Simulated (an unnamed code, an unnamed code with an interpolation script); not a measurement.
# K2PdCl4 (P4/mmm): quasiparticle bands by Wannier interpolation

Wanted: quasiparticle gap and band widths of K2PdCl4 (P4/mmm) over the whole zone.

Method: LDA, Wannier functions and G0W0, plane waves, PAW, in the unnamed code.

Most raw output is cut from this account.

## Step 1: The structure

It takes space group P4/mmm (No. 123, tetragonal). The conventional cell has a = 7.026 Å, b = 7.026 Å, c = 4.080 Å, α = 90.00°, β = 90.00°, γ = 90.00°. Nearest to K lie 8 Cl at 3.22 Å. Nearest to Pd lie 4 Cl at 2.31 Å. Cl has 1 Pd at 2.31 Å and 4 K at 3.22 Å nearest. Farther neighbours and most contacts between anions are not listed.

Structure file:

```cif
data_structure
_symmetry_space_group_name_H-M 'P 1'
_symmetry_Int_Tables_number 1
_cell_length_a 7.0259
_cell_length_b 7.0259
_cell_length_c 4.0797
_cell_angle_alpha 90.000
_cell_angle_beta 90.000
_cell_angle_gamma 90.000
_cell_volume 201.39
loop_
_atom_site_label
_atom_site_type_symbol
_atom_site_fract_x
_atom_site_fract_y
_atom_site_fract_z
_atom_site_occupancy
K1 K 0.00000 0.50000 0.50000 1
K2 K 0.50000 0.00000 0.50000 1
Pd3 Pd 0.00000 0.00000 0.00000 1
Cl4 Cl 0.23214 0.23214 0.00000 1
Cl5 Cl 0.76786 0.23214 0.00000 1
Cl6 Cl 0.76786 0.76786 0.00000 1
Cl7 Cl 0.23214 0.76786 0.00000 1
```

The cell and positions come from the Crystallography Open Database and are kept as given unless a step says otherwise.

## Step 2: LDA bands

The cheap functional maps the bands first; the places of the edges decide which points the dearer methods must see.

This step: DFT, LDA, plane waves, PAW; PAW set soft_1.

Input file input.yaml:

```yaml
crystal:
  lattice:
    - [7.0259, 0.0, 0.0]
    - [0.0, 7.0259, 0.0]
    - [0.0, 0.0, 4.0797]
  atoms:
    - { symbol: K, position: [0.0, 0.5, 0.5] }
    - { symbol: K, position: [0.5, 0.0, 0.5] }
    - { symbol: Pd, position: [0.0, 0.0, 0.0] }
    - { symbol: Cl, position: [0.23214, 0.23214, 0.0] }
    - { symbol: Cl, position: [0.76786, 0.23214, 0.0] }
    - { symbol: Cl, position: [0.76786, 0.76786, 0.0] }
    - { symbol: Cl, position: [0.23214, 0.76786, 0.0] }
kpoints:
  mp_grid: { grid: [2, 2, 4] }
  band_path:
    path:
      - [[0.0, 0.0, 0.0], [0.0, 0.5, 0.0], [0.5, 0.5, 0.0], [0.0, 0.0, 0.0], [0.0, 0.0, 0.5], [0.0, 0.5, 0.5], [0.5, 0.5, 0.5], [0.0, 0.0, 0.5]]
      - [[0.0, 0.5, 0.0], [0.0, 0.5, 0.5]]
      - [[0.5, 0.5, 0.0], [0.5, 0.5, 0.5]]
    npoints: 10
hamiltonian:
  xc: lda
  pseudopotentials: { kind: paw, paw: { folder: soft_1 }, xc_functional: pbe }
scf:
  occupations: { method: fermi_dirac, width: 0.02 }
  n_extra_bands: 107
output:
  eigenvalues: true
  fatbands: true
  write_density: true
  write_potential: true
  elf: true
  volumetric_format: npy
```

On the command line:

```sh
dft run input.yaml --threads 8 --pin off --max-ram 18432MiB --backend cpu --events-out ev --progress --plain --runs-dir out
```

Elapsed: 13 s, on 8 threads of INTEL XEON PLATINUM 8581C at 2.10GHz (Emerald Rapids), shared host; peak memory 1.9 GiB.

This step gave:

* filled bands: 32
* gap: 1.390 eV
* valence top at: A
* conduction bottom at: M
* least direct gap: 1.423 eV

The gap is indirect, with the least direct gap 0.03 eV higher.

The electronic bands at the labelled points (eV, zero at the top of the highest nominally filled band):

```tsv
point	band 29	band 30	band 31	band 32	band 33	band 34	band 35	band 36
Γ	-0.87	-0.79	-0.08	-0.08	2.20	3.98	5.33	6.94
halfway	-0.92	-0.62	-0.09	-0.05	2.04	4.36	5.68	6.22
X	-0.90	-0.53	-0.10	-0.02	1.90	5.18	5.25	6.40
halfway	-0.88	-0.32	-0.07	-0.02	1.63	5.43	5.54	6.48
M	-0.87	-0.20	-0.03	-0.03	1.39	5.93	5.93	5.95
halfway	-0.90	-0.43	-0.06	-0.06	1.83	4.71	5.98	6.37
Γ	-0.87	-0.79	-0.08	-0.08	2.20	3.98	5.33	6.94
halfway	-0.69	-0.50	-0.20	-0.20	2.21	4.84	5.50	6.17
Z	-0.59	-0.31	-0.31	-0.08	2.23	4.30	6.47	6.65
halfway	-0.50	-0.36	-0.30	-0.05	2.09	4.51	6.68	6.86
R	-0.45	-0.42	-0.29	-0.02	1.96	4.80	6.43	7.22
halfway	-0.40	-0.35	-0.34	-0.01	1.74	4.95	6.61	7.33
A	-0.39	-0.39	-0.29	0.00	1.54	5.12	6.95	7.45
halfway	-0.41	-0.35	-0.35	-0.03	1.91	4.70	6.70	7.05
Z	-0.59	-0.31	-0.31	-0.08	2.23	4.30	6.47	6.65
jump to X	-0.90	-0.53	-0.10	-0.02	1.90	5.18	5.25	6.40
halfway	-0.53	-0.41	-0.27	-0.17	1.93	5.44	5.94	6.51
R	-0.45	-0.42	-0.29	-0.02	1.96	4.80	6.43	7.22
jump to M	-0.87	-0.20	-0.03	-0.03	1.39	5.93	5.93	5.95
halfway	-0.43	-0.25	-0.23	-0.23	1.46	5.74	6.72	7.00
A	-0.39	-0.39	-0.29	0.00	1.54	5.12	6.95	7.45
```

Valence density in the ab plane at fractional z = 0.000, with atoms of Pd and Cl within 0.2 Å of it. It is the smooth field of the valence electrons, not physical close to the nuclei.

Values in e/Å³, 11 rows by 16 columns, each cell a mean:
```
 9  3  1  0  0  0  0  0  0  0  0  0  0  0  2  7
 1  1  1  1  1  1  0  0  0  0  0  1  1  1  1  1
 0  0  1  1  1  1  0  0  0  0  1  2  1  2  1  0
 0  0  1  1  1  1  0  0  0  0  0  1  1  1  0  0
 0  0  0  0  0  0  0  0  0  0  0  0  0  0  0  0
 0  0  0  0  0  0  0  0  0  0  0  0  0  0  0  0
 0  0  0  0  0  0  0  0  0  0  0  0  0  0  0  0
 0  0  1  1  1  1  0  0  0  0  0  1  1  1  1  0
 0  0  1  1  1  1  0  0  0  0  1  2  1  1  1  0
 2  1  1  1  1  1  0  0  0  0  0  1  1  1  1  2
12  5  1  0  0  0  0  0  0  0  0  0  0  0  2 10
```
Columns run along a (7.0 Å), rows up along b (7.0 Å). Atoms in or near the plane, at fractional coordinates: Pd at (0.00, 0.00), Cl at (0.23, 0.23), Cl at (0.77, 0.23), Cl at (0.77, 0.77), Cl at (0.23, 0.77).

ELF in the ab plane at fractional z = 0.000, with atoms of Pd and Cl within 0.2 Å of it. It is the smooth field of the valence electrons, not physical close to the nuclei.

Ten even steps from '_' (0.00) to '@' (0.89), each cell a mean:
```
------::::::::..________..::::::::::==--
++--::++##%%##**--____..++##%%##**--::==
--::++%%%%@@@@@@**..__--%%@@@@%%%%##--::
..==%%%%++**@@@@##..__==%%@@%%++**%%**::
..++%%##--==%%@@##..__==%%@@##::++%%##::
__++@@@@%%##@@%%**..__--##@@%%##%%@@%%::
__==%%@@@@@@%%##==____::++%%@@@@@@@@##::
__::**%%@@%%**==::______--++##%%%%%%++..
____::======::..__________::--====--..__
________________________________________
______..::....______________........____
__..==######++--..______::==**####**--__
__--%%@@@@@@%%**--____..==##%%@@@@@@**..
__++@@@@@@%%@@%%++..__::**%%@@%%@@@@##::
..++@@%%++++%%@@##..__==%%@@##==**@@%%::
..==%%##--++@@@@##::__==@@@@%%--++%%##::
::--##%%##%%@@@@##..__==%%@@@@##%%%%++::
==::--##%%@@@@%%==____::**%%@@%%%%++::--
==--::--==++++--..______::==++++==::----
::====::....__________________....--++--
```
Columns run along a (7.0 Å), rows up along b (7.0 Å). Atoms in or near the plane, at fractional coordinates: Pd at (0.00, 0.00), Cl at (0.23, 0.23), Cl at (0.77, 0.23), Cl at (0.77, 0.77), Cl at (0.23, 0.77).

## Step 3: Wannier functions (Cl:3p Pd:4d) on 4×4×8

Localised functions give a small Hamiltonian that interpolates between mesh points at no cost.

This step: maximally localised Wannier functions, LDA, plane waves, PAW; PAW set soft_1.

input.yaml, the sections that differ from step 2:

```yaml
kpoints:
  mp_grid: { grid: [2, 2, 4] }
scf:
  occupations: { method: fixed }
  n_extra_bands: 107
output:
  wannier:
    kmesh: [4, 4, 8]
    projections: [{ species: Cl, l: p, shell: 3 }, { species: Pd, l: d, shell: 4 }]
    minimise: true
    write_hr: true
    seedname: w
    conv_tol: 1.0e-06
    max_iter: 20000
    stability_check: false
    disentanglement:
      window: [-2.21, 7.39]
      frozen_window: [-2.21, 4.39]
      conv_tol: 1.0e-08
# crystal, hamiltonian: as in step 2
```

Wall time 13 s (8 threads); peak memory 1.7 GiB.

w.win, one line in 2:

```text
! dft wannier90 interface
! states of the run's bands (counted from 1): 1-34
num_wann  = 17
conv_tol = 1e-6
dis_win_min = -2.21
dis_froz_min = -2.21
dis_num_iter = 10000
guiding_centres = true

Ang
                      0.0                   7.0259                      0.0
end unit_cell_cart
begin atoms_frac
K                        0.5                      0.0                      0.5
Cl                   0.23214                  0.23214                      0.0
Cl                   0.76786                  0.76786                      0.0
end atoms_frac
mp_grid = 4 4 8
```

This step gave:

```
gauge-invariant spread     : 21.34 Å²
diagonal spread            : 7.58e-5 Å²
off-diagonal spread        : 0.3859 Å²
total spread               : 21.73 Å²
least projectability       : 0.7989
localisation steps         : 22
disentanglement steps      : 3
r.m.s. interpolation error : 8.66e-5 eV
r.m.s. error near the gap  : 1.09e-4 eV
```

Near the gap the model misses directly solved bands by 0.1 meV r.m.s. and by 1 meV at most in the window tested. This tests the starting bands, not the corrections carried with them.

Wannier functions, by row:

```tsv
function	x (Å)	y (Å)	z (Å)	spread (Å²)	nearest atom	distance (Å)
1	1.616	1.616	0	1.42	Cl4	0.022
2	1.652	1.589	0	1.416	Cl4	0.047
3	1.589	1.652	0	1.416	Cl4	0.047
4	5.41	1.616	0	1.42	Cl5	0.022
5	5.374	1.589	0	1.416	Cl5	0.047
6	5.437	1.652	0	1.416	Cl5	0.047
7	5.41	5.41	0	1.42	Cl6	0.022
8	5.374	5.437	0	1.416	Cl6	0.047
9	5.437	5.374	0	1.416	Cl6	0.047
10	1.616	5.41	0	1.42	Cl7	0.022
11	1.652	5.437	0	1.416	Cl7	0.047
12	1.589	5.374	0	1.416	Cl7	0.047
13	0	0	0	1.074	Pd3	0
14	0	0	0	0.849	Pd3	0
15	0	0	0	0.849	Pd3	0
16	0	0	0	0.86	Pd3	0
17	0	0	0	1.09	Pd3	0
```

Frozen up to 1.89 eV; above it the model need not follow the bands. Electronic bands along the path, in eV, zero at the valence-band top:

```tsv
point	band 29	band 30	band 31	band 32	band 33
Γ	-0.87	-0.79	-0.08	-0.08	2.20
halfway	-0.92	-0.62	-0.09	-0.05	2.04
X	-0.90	-0.53	-0.10	-0.02	1.90
halfway	-0.88	-0.32	-0.07	-0.02	1.63
M	-0.87	-0.20	-0.03	-0.03	1.39
halfway	-0.90	-0.43	-0.06	-0.06	1.83
Γ	-0.87	-0.79	-0.08	-0.08	2.20
halfway	-0.69	-0.50	-0.20	-0.20	2.21
Z	-0.59	-0.31	-0.31	-0.08	2.23
halfway	-0.50	-0.36	-0.30	-0.05	2.09
R	-0.45	-0.42	-0.29	-0.02	1.96
halfway	-0.40	-0.35	-0.34	-0.01	1.74
A	-0.39	-0.39	-0.29	0.00	1.54
halfway	-0.41	-0.35	-0.35	-0.03	1.91
Z	-0.59	-0.31	-0.31	-0.08	2.23
jump to X	-0.90	-0.53	-0.10	-0.02	1.90
halfway	-0.53	-0.41	-0.27	-0.17	1.93
R	-0.45	-0.42	-0.29	-0.02	1.96
jump to M	-0.87	-0.20	-0.03	-0.03	1.39
halfway	-0.43	-0.25	-0.23	-0.23	1.46
A	-0.39	-0.39	-0.29	0.00	1.54
```

The same for Kohn-Sham, solved directly:

```tsv
point	band 29	band 30	band 31	band 32	band 33
Γ	-0.87	-0.79	-0.08	-0.08	2.20
X	-0.90	-0.53	-0.10	-0.02	1.90
M	-0.87	-0.20	-0.03	-0.03	1.39
Γ	-0.87	-0.79	-0.08	-0.08	2.20
Z	-0.59	-0.31	-0.31	-0.08	2.23
R	-0.45	-0.42	-0.29	-0.02	1.96
A	-0.39	-0.39	-0.29	0.00	1.54
Z	-0.59	-0.31	-0.31	-0.08	2.23
X	-0.90	-0.53	-0.10	-0.02	1.90
R	-0.45	-0.42	-0.29	-0.02	1.96
M	-0.87	-0.20	-0.03	-0.03	1.39
A	-0.39	-0.39	-0.29	0.00	1.54
```

## Step 4: G0W0 at every point of the mesh: 2×2×4 mesh, 757 empty bands, screening to 140 eV, PAW set soft_1 files

Now the one-shot GW correction: screening in the RPA, then the self-energy of the levels asked for.

This step: G0W0 on LDA, plane waves, PAW; PAW set soft_1.

input.yaml, the sections that differ from step 3:

```yaml
scf:
  occupations: { method: fixed }
gw:
  n_empty_bands: 757
  ecut_chi: 140.0
  qp_bands: [v16, c1]
  screening: { model: contour_deformation }
# crystal, kpoints, hamiltonian: as in step 3
# output: removed
```

Elapsed: 4.4 min, on 8 threads; peak memory 7.5 GiB.

Numbers from this step:

* bands summed: 789
* RPA ε∞ on this mesh (eigenvalues): 2.383, 2.910, 2.910
* plane waves in the screening matrix: 759
* q-points in the mesh: 16
* G0W0 gap on the mesh: 3.664 eV
* k of the valence top: -0.5, -0.5, -0.5
* k of the conduction bottom: -0.5, -0.5, 0
* starting gap on the mesh: 1.390 eV
* Z at the valence top: 0.7525
* Z at the conduction bottom: 0.7757
* least direct G0W0 gap on the computed points: 3.850 eV

The gap on the mesh goes from 1.39 eV to 3.66 eV, a correction of +2.27 eV. Between the two edge states, bare exchange in place of the xc potential would open the gap by 9.33 eV, and correlation takes back 7.06 eV.

## Step 5: Interpolating the corrections

A script adds the corrections, carried to the Wannier functions and back, to the LDA levels, along the path and on a 9×9×13 mesh.

| Item | Value |
| --- | --- |
| G0W0 gap over the zone | 3.664 eV |
| valence top at | A |
| conduction bottom at | M |
| starting gap over the zone | 1.39 eV |
| least direct G0W0 gap | 3.849 eV |
| G0W0 gap on the mesh | 3.664 eV |
| valence width, start | 4.557 eV |
| valence width, G0W0 | 4.496 eV |
| gap by a rigid shift | 3.664 eV |

Levels solved directly plus the interpolated quasiparticle correction. Limits: finite bands, cutoff and mesh; no spin polarisation; d states lean on the start; no spin-orbit coupling; coarse k mesh. The quasiparticle bands at the labelled points (eV, zero at the valence-band top of each set):

```tsv
point	band 29	band 30	band 31	band 32	band 33
Γ	-1.03	-0.85	-0.23	-0.23	4.53
halfway	-1.01	-0.71	-0.25	-0.21	4.37
X	-1.00	-0.64	-0.26	-0.18	4.21
halfway	-0.98	-0.46	-0.23	-0.19	3.92
M	-0.97	-0.36	-0.20	-0.20	3.66
halfway	-1.00	-0.56	-0.22	-0.22	4.13
Γ	-1.03	-0.85	-0.23	-0.23	4.53
halfway	-0.78	-0.56	-0.34	-0.34	4.55
Z	-0.70	-0.44	-0.44	-0.07	4.57
halfway	-0.62	-0.48	-0.43	-0.04	4.42
R	-0.57	-0.52	-0.42	-0.02	4.28
halfway	-0.51	-0.48	-0.45	-0.01	4.05
A	-0.49	-0.49	-0.42	0.00	3.85
halfway	-0.53	-0.47	-0.46	-0.03	4.23
Z	-0.70	-0.44	-0.44	-0.07	4.57
jump to X	-1.00	-0.64	-0.26	-0.18	4.21
halfway	-0.62	-0.51	-0.40	-0.31	4.25
R	-0.57	-0.52	-0.42	-0.02	4.28
jump to M	-0.97	-0.36	-0.20	-0.20	3.66
halfway	-0.50	-0.39	-0.36	-0.36	3.75
A	-0.49	-0.49	-0.42	0.00	3.85
```

The same for LDA:

(Unchanged from step 3.)

Minima of the lowest conduction band, from levels solved directly at the displaced points, plus the interpolated correction; masses are left empty at degenerate points, on flat bands and where the interpolated correction rules the curvature; G0W0 masses are rough. Conduction valleys, by row:

```tsv
point	k (reciprocal lattice)	valleys in the zone	G0W0 level above the valence top (eV)	LDA level above the valence top (eV)	G0W0 principal masses (m_e)	LDA principal masses (m_e)
M	-0.500 -0.500 0.000	1	3.664	1.39	0.629 0.629 5.230	0.667 0.667 6.436
```

Second differences of levels solved directly at the displaced points, plus the interpolated correction, at the quasiparticle band edges; no spin-orbit coupling; left empty where the band is flat or the interpolated correction rules the curvature. Effective masses, by row:

```tsv
carrier	point	Cartesian direction	band	LDA mass (m_e)	G0W0 mass (m_e)
hole	A	100	32	14.29	11.9
hole	A	010	32	14.29	11.9
hole	A	001	32	0.975	0.825
hole	A	110	32	14.33	11.93
hole	A	111	32	2.575	2.175
electron	M	100	33	0.666	0.628
electron	M	010	33	0.666	0.628
electron	M	001	33	6.458	5.244
electron	M	110	33	0.666	0.628
electron	M	111	33	0.949	0.888
```

Wannier model on a dense mesh, Gaussian width 0.15 eV. Limits: finite bands, cutoff and mesh; no spin polarisation; d states lean on the start; no spin-orbit coupling; coarse k mesh. Table of density of states by energy, zero at the valence-band top of each set; read off at these points; values in states/eV/cell:

```tsv
energy (eV)	G0W0	LDA
-5.00	0	4.8e-5
-4.70	0.0839	0.442
-4.40	7.91	8.78
-4.30	11.6	9.18
-4.10	9.37	4.91
-3.70	0.820	4.72
-3.40	9.21	0.102
-3.10	12.4	6.95
-2.80	8.56	12.5
-2.50	6.07	10.2
-2.30	8.80	3.44
-2.20	7.75	2.82
-1.90	8.21	8.90
-1.80	9.10	8.10
-1.50	3.87	7.55
-1.20	0.601	6.36
-0.90	2.59	4.05
-0.60	8.96	5.15
-0.40	14.8	11.7
-0.30	13.1	14.0
0.00	1.86	6.01
0.30	0.00668	0.0188
0.60	0	0
1.00	0	4.2e-5
1.30	0	0.129
1.60	0	1.66
1.90	0	3.55
2.20	0	1.40
2.50	0	0.00843
2.80	0	0
3.20	0	0
3.50	0.0273	0
3.80	1.04	0
4.10	2.71	0
```

Corrections by starting level (eV, on the run's own energy scale, so only their differences matter):

```tsv
start	correction
-4.56	−0.83
-4.30	−0.96
-3.66	−1.12
-2.99	−1.30
-2.57	−1.25
-2.39	−1.22
-2.02	−1.39
-1.83	−1.36
-1.35	−1.40
-1.25	−1.33
-0.87	−1.03
-0.45	−1.05
-0.29	−1.06
-0.20	−1.07
0.00	−0.93
1.46	+1.36
2.21	+1.40
```

## Step 6: LDA+SOC bands, for comparison

The many-body steps leave out spin-orbit coupling, so its effect is taken from a two-component run, with twice the bands.

This step: DFT, LDA with spin-orbit coupling, plane waves, PAW; PAW set soft_1.

input.yaml: that of step 4 with these lines changed.

```diff
@@ -15,11 +15,18 @@
   mp_grid: { grid: [2, 2, 4] }
+  band_path:
+    path:
+      - [[0.0, 0.0, 0.0], [0.0, 0.5, 0.0], [0.5, 0.5, 0.0], [0.0, 0.0, 0.0], [0.0, 0.0, 0.5], [0.0, 0.5, 0.5], [0.5, 0.5, 0.5], [0.0, 0.0, 0.5]]
+      - [[0.0, 0.5, 0.0], [0.0, 0.5, 0.5]]
+      - [[0.5, 0.5, 0.0], [0.5, 0.5, 0.5]]
+    npoints: 10
 hamiltonian:
   xc: lda
-  pseudopotentials: { kind: paw, paw: { folder: soft_1 }, xc_functional: pbe }
+  pseudopotentials: { kind: paw_fr, paw: { folder: soft_1 }, xc_functional: pbe }
 scf:
-  occupations: { method: fixed }
-gw:
-  n_empty_bands: 757
-  ecut_chi: 140.0
-  qp_bands: [v16, c1]
-  screening: { model: contour_deformation }
+  occupations: { method: fermi_dirac, width: 0.02 }
+  n_extra_bands: 12
+magnetization:
+  noncollinear: true
+  spin_orbit: true
+output:
+  eigenvalues: true
```

Elapsed: 22 s, on 8 threads; peak memory 2.4 GiB; 2.8 min of CPU time.

Numbers from this step:

| Item | Value |
| --- | --- |
| filled bands | 64 |
| gap | 1.334 eV |
| valence top at | M |
| conduction bottom at | M |
| least direct gap | 1.334 eV |

The gap stands −0.06 eV against LDA, and the valence top moves to (0.500, 0.500, 0.000).

The electronic bands at the labelled points (eV, zero at the top of the highest nominally filled band):

```tsv
point	band 61	band 62	band 63	band 64	band 65	band 66	band 67	band 68
Γ	-0.18	-0.18	-0.07	-0.07	2.14	2.14	3.92	3.92
halfway	-0.18	-0.18	-0.06	-0.06	1.98	1.98	4.29	4.29
X	-0.17	-0.17	-0.03	-0.03	1.84	1.84	5.11	5.11
halfway	-0.15	-0.15	-0.02	-0.02	1.57	1.57	5.36	5.36
M	-0.13	-0.13	0.00	0.00	1.33	1.33	5.87	5.87
halfway	-0.16	-0.16	-0.04	-0.04	1.77	1.77	4.65	4.65
Γ	-0.18	-0.18	-0.07	-0.07	2.14	2.14	3.92	3.92
halfway	-0.25	-0.25	-0.19	-0.19	2.15	2.15	4.78	4.78
Z	-0.28	-0.28	-0.06	-0.06	2.17	2.17	4.23	4.23
halfway	-0.29	-0.29	-0.04	-0.04	2.03	2.03	4.44	4.44
R	-0.30	-0.30	-0.02	-0.02	1.90	1.90	4.72	4.72
halfway	-0.28	-0.28	-0.01	-0.01	1.68	1.68	4.87	4.87
A	-0.26	-0.26	-0.01	-0.01	1.48	1.48	5.05	5.05
halfway	-0.29	-0.29	-0.03	-0.03	1.85	1.85	4.63	4.63
Z	-0.28	-0.28	-0.06	-0.06	2.17	2.17	4.23	4.23
jump to X	-0.17	-0.17	-0.03	-0.03	1.84	1.84	5.11	5.11
halfway	-0.28	-0.28	-0.16	-0.16	1.87	1.87	5.37	5.37
R	-0.30	-0.30	-0.02	-0.02	1.90	1.90	4.72	4.72
jump to M	-0.13	-0.13	0.00	0.00	1.33	1.33	5.87	5.87
halfway	-0.26	-0.26	-0.16	-0.16	1.41	1.41	5.67	5.67
A	-0.26	-0.26	-0.01	-0.01	1.48	1.48	5.05	5.05
```

## Step 7: Summary of results

| Property | Result |
| --- | --- |
| LDA gap | 1.39 eV |
| G0W0 gap over the zone | 3.66 eV, indirect |
| least direct G0W0 gap, in the model | 3.85 eV |
| with the spin-orbit change | 3.61 eV |
| GW settings | 2×2×4 mesh, 757 empty bands, screening to 140 eV, PAW set soft_1 files |
| known limits | not at the basis limit; no spin polarisation; d states lean on the start; no spin-orbit coupling; coarse k mesh |

The Wannier model follows the LDA bands to under 1 meV r.m.s. near the gap. The G0W0 gap over the zone is 3.66 eV, indirect, from A to M; on the mesh alone it is 3.66 eV, nearly the same. The valence width in the model goes from 4.56 eV to 4.50 eV. At the band edge the lightest electron mass is 0.67 m_e at the start and 0.63 m_e in G0W0; the G0W0 masses rest on corrections from the 2×2×4 mesh alone and are rough. LDA+SOC gives a gap of 1.33 eV on the same path, a spin-orbit change of −0.06 eV that would bring the G0W0 gap to 3.61 eV. Bands and cutoff are finite, so the gap is not at the basis limit. The miss can reach some tenths of an eV and take either sign; the mesh is an error of its own. Above the frozen window of the model the interpolated levels need not meet the computed ones, even at points of the mesh. The 2×2×4 mesh is coarse for this cell (its supercell is 14 Å along the shortest edge). The RPA ε∞ on it, from the LDA start, is 2.38 and 2.91; such meshes misread the long-range screening, most where the gap is narrow. The runs have no spin polarisation. For a closed low-spin shell that is the natural state; where a d or f shell is open it is a constraint, and the gap is then not the crystal's own. With d states at the gap, one-shot GW leans hard on its start.

[Paths, hosts, dates, memory and timing lines, banners, echoed tables and standing remarks are left out of the program output.]

[Logs are printed without paths, hosts, clocks, repeated set-up lines and the standing remarks that a program may print on its own settings, such as how far it seeks lower states.]

[Runs of the session that timed out or met a known fault of the program may be left out.]

[Hosts, paths, dates, database ids (printed as entryN), source tags and the programs' standing remarks are cut or masked in the printed files.]
